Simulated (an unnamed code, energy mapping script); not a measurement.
**Spin model of MnS2 monolayer from collinear orders**

Wanted: the magnetic order of MnS2 monolayer, its couplings and an estimate of its ordering temperature, by PBE+U (5 eV).

Calculated with the unnamed code; PBE with U = 5 eV on Mn d, ortho-atomic projectors; plane waves, U on orthogonalised atomic orbitals unless named otherwise, collinear spin, no spin–orbit coupling.

## (1) Set-up

The cell holds 3 atoms: 1 Mn and 2 S. Cell: a = 3.362 Å, b = 3.362 Å, c = 17.614 Å, α = 90.0°, β = 90.0°, γ = 120.0°. It derives from MnS2. one layer cut from the bulk crystal, unrelaxed, 15 A of vacuum. Vacuum lies along c.

As a file:

```cif
data_structure
_symmetry_space_group_name_H-M 'P 1'
_symmetry_Int_Tables_number 1
_cell_length_a 3.3622
_cell_length_b 3.3622
_cell_length_c 17.6141
_cell_angle_alpha 90.000
_cell_angle_beta 90.000
_cell_angle_gamma 120.000
_cell_volume 172.44
loop_
_atom_site_label
_atom_site_type_symbol
_atom_site_fract_x
_atom_site_fract_y
_atom_site_fract_z
_atom_site_occupancy
Mn1 Mn 0.00000 0.00000 0.50000 1
S2 S 0.33333 0.66667 0.57420 1
S3 S 0.66667 0.33333 0.42579 1
```

The cell comes from a database of computed structures, and need not be the one that the compound takes in experiment.

A Hubbard U penalises fractional filling of the shell. It raises the cost of virtual hops to the neighbours, so couplings that rest on such hops usually weaken.

## (2) A run to fix the orbital filling

A corrected shell can settle in several orbital fillings. One parallel run, with an occupation width a fifth wider than the orders use, therefore is to supply the occupation matrices. All orders start from them.

The input, input.yaml:

```yaml
crystal:
  lattice:
    - [3.362157862, 0.0, 0.0]
    - [-1.681078931, 2.91171412, 0.0]
    - [0.0, 0.0, 17.614128]
  atoms:
    - { symbol: Mn, position: [0.0, 0.0, 0.5], spin: 4.5 }
    - { symbol: S, position: [0.333333333, 0.666666667, 0.574205] }
    - { symbol: S, position: [0.666666667, 0.333333333, 0.425795] }
magnetization:
  spin_polarized: true
kpoints:
  mp_grid: { grid: [8, 8, 1] }
hamiltonian:
  xc: pbe
  hubbard:
    sites: [{ species: Mn, l: d, u_eff: 5.0 }]
    projectors: ortho-atomic
scf:
  occupations: { method: fermi_dirac, width: 0.06 }
output:
  eigenvalues: true
```

The run is started by

```bash
$ dft run input.yaml --threads 4 --pin off --max-ram 8192MiB --backend cpu --events-out ev --progress --plain --runs-dir out
```

Numbers of over 12 decimals in the logs are rounded to 6 here.

Log:

```text
Engine: dft, x86_64-unknown-linux-gnu
Pseudopotentials: kind: paw
Pseudopotential: Mn, paw, valence charge 15, recommended cutoff 420 eV (normal), Mn.paw
Pseudopotential: S, paw, valence charge 6, recommended cutoff 420 eV (normal), S.paw
Functional definition: PBE
  parameter kappa = 0.804
  parameter beta = 0.066725
  exchange = pbe_x(kappa = kappa, mu = beta*pi^2/3)
  correlation = pbe_c(beta = beta)
Crystal: 3 atoms, lattice volume = 172.436 Å³
Basis set: ecut = 420 eV, 3383 PW (Γ)
Bands: 20, of which v1, the nominal top of the filled ones, is band 14 counted from 1 (13 counted from 0)
Symmetry: 12 space group operations
Space group: P-3m1 (ITA 164), of the structure as read, at distance tolerance 5.6e-5 Å
Magnetic group: BNS 164.85 (UNI 1315), of the structure as read, at distance tolerance 5.6e-5 Å
k-points: 10 of 64
Non-local potential: Mn, projectors of the file, l = 0: 3, l = 1: 2, l = 2: 3, l = 3: 1
Non-local potential: S, projectors of the file, l = 0: 2, l = 1: 2, l = 2: 2
PAW form: soft (Blöchl's): semilocal exchange-correlation on the pseudo side does not see the compensation charge
PAW one-centre angular grid: Mn, 590 points (default); XC on 64 Gauss nodes
PAW one-centre angular grid: S, 110 points (default); XC on 64 Gauss nodes
Initial density: superposition of atomic densities (neutral atoms: chi_scale 0, normalization atom)
Starting moments: Σ|m| = 4.5 μB on 1 of 3 sites
Initial wavefunctions: pseudopotential atomic-orbital guess
Functional: x = pbe(κ = 0.804, μ = 0.219515), c = pbe(β = 0.066725)
SCF iter   1: F=—  HF=-5701.090153 eV  |F-HF|=—  |Δ(HF+E_count)|=         —  Δρ=1.93e-2 (↑1.86e-2 ↓1.93e-2)  dr2=8.41e-1  dr2_m=3.98e-1  M=3.071 μB ∫|m|=4.896 μB  β_m=0.30  ethr=3.10e-3  ⟨swp⟩=9.5  Hψ=2659  notcnv=0
preconditioner: auto → none  [metal: Δε(μ)=0.059 eV  Ē_g=10.548 eV  σ=0.060 eV  W_gap=0.24  n_scr=10 (ndim 8)  ℏωp=12.3 eV  f_vac=0.643  D(μ)=0.91/eV (n_scr^D=4)  sad-step TF]
SCF iter   2: F=—  HF=-5701.388015 eV  |F-HF|=—  |Δ(HF+E_count)|=   2.98e-1  Δρ=1.45e-2 (↑1.05e-2 ↓1.45e-2)  dr2=3.94e-1  dr2_m=1.89e-1  M=3.054 μB ∫|m|=4.902 μB  β_m=0.30  ethr=3.10e-3  ⟨swp⟩=2.0  Hψ=650  notcnv=0  defer=23
SCF iter   3: F=—  HF=-5701.534020 eV  |F-HF|=—  |Δ(HF+E_count)|=   1.46e-1  Δρ=1.01e-2 (↑1.01e-2 ↓9.43e-3)  dr2=1.29e-1  dr2_m=1.23e-1  M=3.027 μB ∫|m|=4.889 μB  β_m=0.30  ethr=1.46e-3  ⟨swp⟩=3.0  Hψ=674  notcnv=0  defer=25
SCF iter   4: F=—  HF=-5701.640632 eV  |F-HF|=—  |Δ(HF+E_count)|=   1.07e-1  Δρ=7.02e-3 (↑6.09e-3 ↓7.02e-3)  dr2=1.25e-2  dr2_m=6.37e-2  M=3.018 μB ∫|m|=4.881 μB  β_m=0.30  ethr=4.77e-4  ⟨swp⟩=3.1  Hψ=733  notcnv=0  defer=30
[...]
SCF iter  10: F=—  HF=-5701.800045 eV  |F-HF|=—  |Δ(HF+E_count)|=   5.12e-3  Δρ=2.01e-3 (↑1.76e-3 ↓2.01e-3)  dr2=3.75e-4  dr2_m=5.58e-3  M=3.001 μB ∫|m|=4.760 μB  β_m=0.30  ethr=5.33e-7  ⟨swp⟩=2.0  Hψ=632  notcnv=0  defer=30
[...]
spin-set hold released at iteration 15 (site moments contracting): the magnetisation degrees of freedom join the quasi-Newton model from the next iteration; the mixer history was flushed
[...]
SCF 1 converged in 22 iterations: F = -5701.810811 eV  dr2 = 5.50e-9
[...]
Symmetry: 4 space group operations
k-points: 21 of 64
[...]
Starting moments: Σ|m| = 4.5 μB on 1 of 3 sites; this step starts from the density that it was given
[...]
SCF 2 converged in 6 iterations: F = -5701.810811 eV  dr2 = 7.71e-9
[...]
SCF 3 converged in 7 iterations: F = -5701.810811 eV  dr2 = 5.14e-9
an SCF from another whole filling of 1 corrected shell (1 electron), with 8 of the crystal's symmetry operations given up (21 k-points in place of 10), reached no lower state that the run goes on to. This is no proof of a minimum. Whole fillings of corrected shells: 2 of 2 tried, 0 with no close
SCF converged after 22 iterations
an eigenvalue changed by more than its tolerance at an iteration that met the thresholds in force, so the SCF went on 1 time: the last check found none over its tolerance
Magnetization: 3.0005 μB (15.0003 up, 11.9997 down)
Absolute magnetization: 4.6300 μB (∫|ρ↑−ρ↓|, with the PAW one-centre terms)
Spin contamination: 0.5345 ħ² per cell (⟨S²⟩ above its minimum at these occupations)
Per-site moments (μB) at R_I (Å): [(3.523756, 0.965323), (-0.294110, 0.965323), (-0.294110, 0.965323)]
Free energy (F): -5701.810811 eV
Harris-Foulkes:  -5701.810811 eV  (|F-HF|=4.18e-9)
Internal energy: -5701.803191 eV  (E = F + TS)
E sigma→0 (E₀):  -5701.807001 eV
Entropy (-TS):   -0.007621 eV (-2.540 meV/atom)
Fermi energy:    -1.345787 eV
--- Per-component energies (eV) ---
  E_band       = -596.132808
  E_kinetic    = 514.774719
  E_local      = -15312.079407  (includes V_loc(G=0)·N_el)
  E_nonlocal   = 301.413879
  E_hartree    = 7267.923965
  E_xc         = -307.272211
  E_vxc        = -319.440143  (∫ρ·V_xc dr)
  E_hubbard    = 2.313905  (on-site DFT+U / exact-exchange correction)
  E_vhub       = -8.952823  (the Hubbard potential's part of the band-sum identity)
  E_paw        = -2500.917050  (= ΣΔE_a)
  E_vpaw       = -307.702891  (= ΣTr[D̂ρ^β])
  E_aug_tail   = -0.000006  (compensation charges beyond the density's cutoff)
  E_ewald      = 4332.039016
  E_smearing   = -0.007621  (= −TS)
  E_closure    = 0.000000  (closes the sum)
  Σ components = -5701.810811   (vs F -5701.810811, Δ=0.00e0)
--- Band table (eV; the first three rows and the last of 20) ---
  k-point 0 ↑: bands = [... 10 lower, -6.6095, -4.2407, -2.4439, -1.2620, -1.2620, 0.2944, 0.2944, 3.7364, ... 2 higher]
  k-point 1 ↑: bands = [... 10 lower, -6.6221, -4.3100, -2.2448, -1.9880, -1.4907, -0.5268, 0.1662, 4.0493, ... 2 higher]
  k-point 2 ↑: bands = [... 10 lower, -6.6653, -4.5965, -3.3565, -2.3131, -2.1370, -1.1753, 0.0212, 4.6652, ... 2 higher]
  k-point 9 ↓: bands = [... 10 lower, -3.6966, -3.6132, 1.3117, 1.4651, 1.8003, 2.0927, 2.2031, 5.8580, ... 2 higher]
Occupation matrices written to <dir>
```

Elapsed: 7.7 s, on 4 threads of AMD EPYC 9R45, shared host; peak memory 0.71 GiB.

This step gave:

* final state: ferromagnetic
* electrons in the corrected shells: 5.432 e
* largest moment: 3.524 μB

## (3) Parallel start in cell A (6 atoms)

Each cell gets its own parallel run on the same mesh, so that most of the mesh error cancels in the differences.

The input, input.yaml:

```yaml
crystal:
  lattice:
    - [3.362157862, 0.0, 0.0]
    - [-3.362157862, 5.82342824, 0.0]
    - [0.0, 0.0, 17.614128]
  atoms:
    - { symbol: Mn, position: [0.0, 0.0, 0.5], spin: 4.5 }
    - { symbol: Mn, position: [0.0, 0.5, 0.5], spin: 4.5 }
    - { symbol: S, position: [0.333333333, 0.333333334, 0.574205] }
    - { symbol: S, position: [0.333333333, 0.833333333, 0.574205] }
    - { symbol: S, position: [0.666666667, 0.166666666, 0.425795] }
    - { symbol: S, position: [0.666666667, 0.666666667, 0.425795] }
magnetization:
  spin_polarized: true
kpoints:
  mp_grid: { grid: [8, 4, 1] }
hamiltonian:
  xc: pbe
  hubbard:
    sites:
      - { species: Mn, l: d, u_eff: 5.0 }
      - { site: 0, l: d, u_eff: 5.0, starting_ns: [{ spin: up, occupation_matrix: mn1_major }, { spin: down, occupation_matrix: mn1_minor }] }
      - { site: 1, l: d, u_eff: 5.0, starting_ns: [{ spin: up, occupation_matrix: mn1_major }, { spin: down, occupation_matrix: mn1_minor }] }
    projectors: ortho-atomic
    occupation_matrices:
      mn1_major:
        matrix:
          - [0.992, 0.0, 0.0, 0.0, 0.0]
          - [0.0, 0.873, 0.0, 0.0, -0.083]
          - [0.0, 0.0, 0.873, -0.083, 0.0]
          - [0.0, 0.0, -0.083, 0.936, 0.0]
          - [0.0, -0.083, 0.0, 0.0, 0.936]
      mn1_minor:
        matrix:
          - [0.055, 0.0, 0.0, 0.0, 0.0]
          - [0.0, 0.234, 0.0, 0.0, 0.125]
          - [0.0, 0.0, 0.234, 0.125, 0.0]
          - [0.0, 0.0, 0.125, 0.15, 0.0]
          - [0.0, 0.125, 0.0, 0.0, 0.15]
scf:
  occupations: { method: fermi_dirac, width: 0.05 }
output:
  eigenvalues: true
```

Log:

```text
[...]
Crystal: 6 atoms, lattice volume = 344.872 Å³
Basis set: ecut = 420 eV, 6743 PW (Γ)
Bands: 38, of which v1, the nominal top of the filled ones, is band 27 counted from 1 (26 counted from 0)
Symmetry: 8 space group operations
[...]
k-points: 13 of 32
[...]
Starting moments: Σ|m| = 9 μB on 2 of 6 sites
[...]
iter 1 solved again at ethr=2.91e-3 eV; its pass at ethr=3.10e-3 eV (dr2=1.57e0 eV) is discarded
SCF iter   1: F=—  HF=-11402.758512 eV  |F-HF|=—  |Δ(HF+E_count)|=         —  Δρ=2.27e-2 (↑2.27e-2 ↓2.07e-2)  dr2=1.59e0  dr2_m=1.18e0  M=6.102 μB ∫|m|=9.076 μB  β_m=0.30  ethr=2.91e-3  ⟨swp⟩=1.0  Hψ=6708  notcnv=0
[...]
spin=Collinear: Resta preconditioning applied to the charge; magnetization (m = ρ↑ − ρ↓) channel mixes plain (no charge-response kernel on spin).
SCF iter   2: F=—  HF=-11403.086328 eV  |F-HF|=—  |Δ(HF+E_count)|=   3.28e-1  Δρ=1.60e-2 (↑1.23e-2 ↓1.60e-2)  dr2=6.06e-1  dr2_m=5.27e-1  M=6.089 μB ∫|m|=9.139 μB  β_m=0.30  ethr=2.91e-3  ⟨swp⟩=2.7  Hψ=1533  notcnv=0
[...]
SCF iter  13: F=-11403.619298 eV  HF=-11403.619298 eV  |F-HF|=1.80e-8  |Δ(HF+E_count)|=   9.98e-7  Δρ=3.72e-6 (↑1.99e-6 ↓3.72e-6)  dr2=2.00e-8  dr2_m=2.33e-8  M=6.000 μB ∫|m|=9.258 μB  ethr=1.85e-10  ⟨swp⟩=7.1  Hψ=4462  notcnv=0
SCF 1 converged in 13 iterations: F = -11403.619298 eV  dr2 = 2.00e-8
[...]
SCF converged after 13 iterations
Magnetization: 6.0004 μB (30.0002 up, 23.9998 down)
Absolute magnetization: 9.2562 μB (∫|ρ↑−ρ↓|, with the PAW one-centre terms)
[...]
Per-site moments (μB) at R_I (Å): [(3.522656, 0.965323), (3.522656, 0.965323), (-0.293671, 0.965323), (-0.293671, 0.965323), (-0.293671, 0.965323), (-0.293671, 0.965323)]
Free energy (F): -11403.619298 eV
[...]
Internal energy: -11403.608669 eV  (E = F + TS)
E sigma→0 (E₀):  -11403.613984 eV
Entropy (-TS):   -0.010629 eV (-1.772 meV/atom)
Fermi energy:    -1.336653 eV
[...]
--- Specified on-site occupations, and those of the state reported ---
  electrons in the specified blocks: 10.8660 specified, 10.8644 found
  site 0 (l=d) ↑: largest change of an orbital's occupation 0.0007; electrons 4.6100 specified, 4.6088 found; spectral distance 0.0007
[...]
site 0 (l=d) ↓: largest change of an orbital's occupation 0.0005; electrons 0.8230 specified, 0.8234 found; spectral distance 0.0007
[...]
--- Band table (eV; the first three rows and the last of 26) ---
  k-point 0 ↑: bands = [... 23 lower, -4.8411, -4.2397, -3.3271, -3.2207, -2.4424, -1.2606, -1.2606, -0.4002, ... 7 higher]
  k-point 1 ↑: bands = [... 23 lower, -4.5533, -4.3089, -3.0885, -2.8732, -2.2433, -1.9866, -1.4893, -0.6371, ... 7 higher]
  k-point 2 ↑: bands = [... 23 lower, -4.5953, -3.3554, -3.3554, -2.3116, -2.3116, -2.1357, -2.1357, -1.1736, ... 7 higher]
  k-point 12 ↓: bands = [... 23 lower, -3.1950, 1.0851, 1.0851, 1.5438, 1.5438, 1.8143, 1.8143, 2.0671, ... 7 higher]
Occupation matrices written to <dir>
```

Wall time 2.7 s (4 threads); peak memory 0.94 GiB.

Spin moment in the sphere by atom:

```csv
atom,spin moment in the sphere (μB)
Mn1,3.52
Mn2,3.52
S3,-0.29
S4,-0.29
S5,-0.29
S6,-0.29
```

The run ends ferromagnetic.

## (4) Run 2 (compensated +−; cell A, 6 atoms)

This order reverses 4 of the 6 neighbours at 3.36 Å, 4 of the 6 neighbours at 5.82 Å and 0 of the 6 neighbours at 6.72 Å, counted for an average magnetic atom.

Edit input.yaml of step 3 so:

```diff
@@ -7,3 +7,3 @@
     - { symbol: Mn, position: [0.0, 0.0, 0.5], spin: 4.5 }
-    - { symbol: Mn, position: [0.0, 0.5, 0.5], spin: 4.5 }
+    - { symbol: Mn, position: [0.0, 0.5, 0.5], spin: -4.5 }
     - { symbol: S, position: [0.333333333, 0.333333334, 0.574205] }
@@ -22,3 +22,3 @@
       - { site: 0, l: d, u_eff: 5.0, starting_ns: [{ spin: up, occupation_matrix: mn1_major }, { spin: down, occupation_matrix: mn1_minor }] }
-      - { site: 1, l: d, u_eff: 5.0, starting_ns: [{ spin: up, occupation_matrix: mn1_major }, { spin: down, occupation_matrix: mn1_minor }] }
+      - { site: 1, l: d, u_eff: 5.0, starting_ns: [{ spin: up, occupation_matrix: mn1_minor }, { spin: down, occupation_matrix: mn1_major }] }
     projectors: ortho-atomic
```

Log:

```text
[...]
Crystal: 6 atoms, lattice volume = 344.872 Å³
Basis set: ecut = 420 eV, 6743 PW (Γ)
Bands: 38, of which v1, the nominal top of the filled ones, is band 27 counted from 1 (26 counted from 0)
Symmetry: 4 space group operations
[...]
k-points: 13 of 32
[...]
Starting moments: Σ|m| = 9 μB on 2 of 6 sites
Starting magnetic order: antiferromagnet; a translation exchanges its spin sublattices: spin-degenerate at every k-point
[...]
the translation (0, 0.5, 0) carries every atom to within crystal.symmetry.tolerance of an atom of its element with the starting moment reversed, but both spin channels are solved: the dense FFT box has an odd point count along it
[...]
SCF iter  17: F=-11403.419874 eV  HF=-11403.419874 eV  |F-HF|=1.19e-8  |Δ(HF+E_count)|=   2.83e-8  Δρ=1.72e-6 (↑1.63e-6 ↓1.72e-6)  dr2=8.35e-9  dr2_m=7.74e-9  M=-0.000 μB ∫|m|=8.605 μB  ethr=1.85e-10  ⟨swp⟩=13.7  Hψ=4089  notcnv=0
SCF 1 converged in 17 iterations: F = -11403.419874 eV  dr2 = 8.35e-9
[...]
SCF converged after 17 iterations
Magnetization: -0.0000 μB (27.0000 up, 27.0000 down)
Absolute magnetization: 8.6009 μB (∫|ρ↑−ρ↓|, with the PAW one-centre terms)
[...]
Per-site moments (μB) at R_I (Å): [(3.431774, 0.965323), (-3.431780, 0.965323), (0.089801, 0.965323), (-0.089802, 0.965323), (-0.089802, 0.965323), (0.089801, 0.965323)]
Free energy (F): -11403.419874 eV
[...]
Internal energy: -11403.406908 eV  (E = F + TS)
E sigma→0 (E₀):  -11403.413391 eV
Entropy (-TS):   -0.012966 eV (-2.161 meV/atom)
Fermi energy:    -1.504015 eV
[...]
--- Specified on-site occupations, and those of the state reported ---
  electrons in the specified blocks: 10.8660 specified, 10.8996 found
[...]
--- Band table (eV; the first three rows and the last of 26) ---
  k-point 0 ↑: bands = [... 23 lower, -3.3672, -2.6524, -1.4825, -1.4755, -0.4219, -0.2529, 0.7669, 1.7973, ... 7 higher]
  k-point 1 ↑: bands = [... 23 lower, -3.0266, -2.4726, -2.2917, -1.8232, -0.6802, -0.2124, 0.7667, 1.8024, ... 7 higher]
  k-point 2 ↑: bands = [... 23 lower, -2.5765, -2.5164, -2.3679, -2.2331, -1.2743, -0.0468, 0.7600, 1.4658, ... 7 higher]
  k-point 12 ↓: bands = [... 23 lower, -4.0898, -4.0151, -3.1077, -3.1023, -1.3516, -0.4626, 0.9844, 1.5395, ... 7 higher]
Occupation matrices written to <dir>
```

Wall time 3.1 s (4 threads); peak memory 0.98 GiB; 12 s of CPU time.

Spin moment in the sphere by atom:

```csv
atom,spin moment in the sphere (μB)
Mn1,3.43
Mn2,-3.43
S3,0.09
S4,-0.09
S5,-0.09
S6,0.09
```

The run ends antiferromagnetic, 100.30 meV a magnetic atom above the parallel order of its cell (energies taken at zero occupation width, not the printed F).

## (5) Parallel start in cell B (9 atoms)

The parallel order again, as the reference for this cell.

The input, input.yaml:

```yaml
crystal:
  lattice:
    - [0.0, 5.82342824, 0.0]
    - [-5.043236793, 8.73514236, 0.0]
    - [0.0, 0.0, 17.614128]
  atoms:
    - { symbol: Mn, position: [0.0, 0.0, 0.5], spin: 4.5 }
    - { symbol: Mn, position: [0.0, 0.333333333, 0.5], spin: 4.5 }
    - { symbol: Mn, position: [0.0, 0.666666667, 0.5], spin: 4.5 }
    - { symbol: S, position: [0.333333333, 0.0, 0.574205] }
    - { symbol: S, position: [0.333333333, 0.333333334, 0.574205] }
    - { symbol: S, position: [0.333333333, 0.666666667, 0.574205] }
    - { symbol: S, position: [0.666666667, 0.666666666, 0.425795] }
    - { symbol: S, position: [0.666666667, 0.0, 0.425795] }
    - { symbol: S, position: [0.666666667, 0.333333333, 0.425795] }
magnetization:
  spin_polarized: true
kpoints:
  mp_grid: { grid: [8, 8, 1] }
hamiltonian:
  xc: pbe
  hubbard:
    sites:
      - { species: Mn, l: d, u_eff: 5.0 }
      - { site: 0, l: d, u_eff: 5.0, starting_ns: [{ spin: up, occupation_matrix: mn1_major }, { spin: down, occupation_matrix: mn1_minor }] }
      - { site: 1, l: d, u_eff: 5.0, starting_ns: [{ spin: up, occupation_matrix: mn1_major }, { spin: down, occupation_matrix: mn1_minor }] }
      - { site: 2, l: d, u_eff: 5.0, starting_ns: [{ spin: up, occupation_matrix: mn1_major }, { spin: down, occupation_matrix: mn1_minor }] }
    projectors: ortho-atomic
    occupation_matrices:
      mn1_major:
        matrix:
          - [0.992, 0.0, 0.0, 0.0, 0.0]
          - [0.0, 0.873, 0.0, 0.0, -0.083]
          - [0.0, 0.0, 0.873, -0.083, 0.0]
          - [0.0, 0.0, -0.083, 0.936, 0.0]
          - [0.0, -0.083, 0.0, 0.0, 0.936]
      mn1_minor:
        matrix:
          - [0.055, 0.0, 0.0, 0.0, 0.0]
          - [0.0, 0.234, 0.0, 0.0, 0.125]
          - [0.0, 0.0, 0.234, 0.125, 0.0]
          - [0.0, 0.0, 0.125, 0.15, 0.0]
          - [0.0, 0.125, 0.0, 0.0, 0.15]
scf:
  occupations: { method: fermi_dirac, width: 0.05 }
output:
  eigenvalues: true
```

Log:

```text
[...]
Crystal: 9 atoms, lattice volume = 517.308 Å³
Basis set: ecut = 420 eV, 10127 PW (Γ)
Bands: 57, of which v1, the nominal top of the filled ones, is band 41 counted from 1 (40 counted from 0)
Symmetry: 36 space group operations
[...]
k-points: 10 of 64
[...]
Starting moments: Σ|m| = 13.5 μB on 3 of 9 sites
[...]
k-point 1 ↑: bands = [... 37 lower, -4.2630, -4.0017, -3.8444, -3.6245, -3.5049, -2.3591, -1.5397, -1.3455, ... 12 higher]
  k-point 2 ↑: bands = [... 37 lower, -4.3379, -3.9442, -3.6548, -3.3455, -2.9416, -2.1624, -2.1602, -1.7089, ... 12 higher]
  k-point 9 ↓: bands = [... 37 lower, 0.8030, 0.8030, 1.5657, 1.5657, 1.5724, 1.7152, 1.7152, 1.8219, ... 12 higher]
Occupation matrices written to <dir>
[key lines of the parts left out:]
SCF converged after 14 iterations
Magnetization: 9.0001 μB (45.0001 up, 35.9999 down)
Free energy (F): -17105.422244 eV
Fermi energy:    -1.313741 eV
```

Wall time 5.9 s (4 threads); peak memory 1.5 GiB.

The run ends ferromagnetic. For each magnetic atom its energy differs from the parallel run of the first cell by 1.75 meV, an error that one common reference would have brought in.

(Continued in part 2 of 2.)

[Logs and program files are shortened in this print: banners, set-up blocks, solver, clock and traceback lines can be left out without a mark of their own.]

[Logs are printed without paths, hosts, clocks, repeated set-up lines and the standing remarks that a program may print on its own settings, such as how far it seeks lower states.]

[Hosts, paths, dates, database ids (printed as entryN), source tags and the programs' standing remarks are cut or masked in the printed files.]

[Where a cell is said to come from a database of computed structures, the database is the Materials Project.]
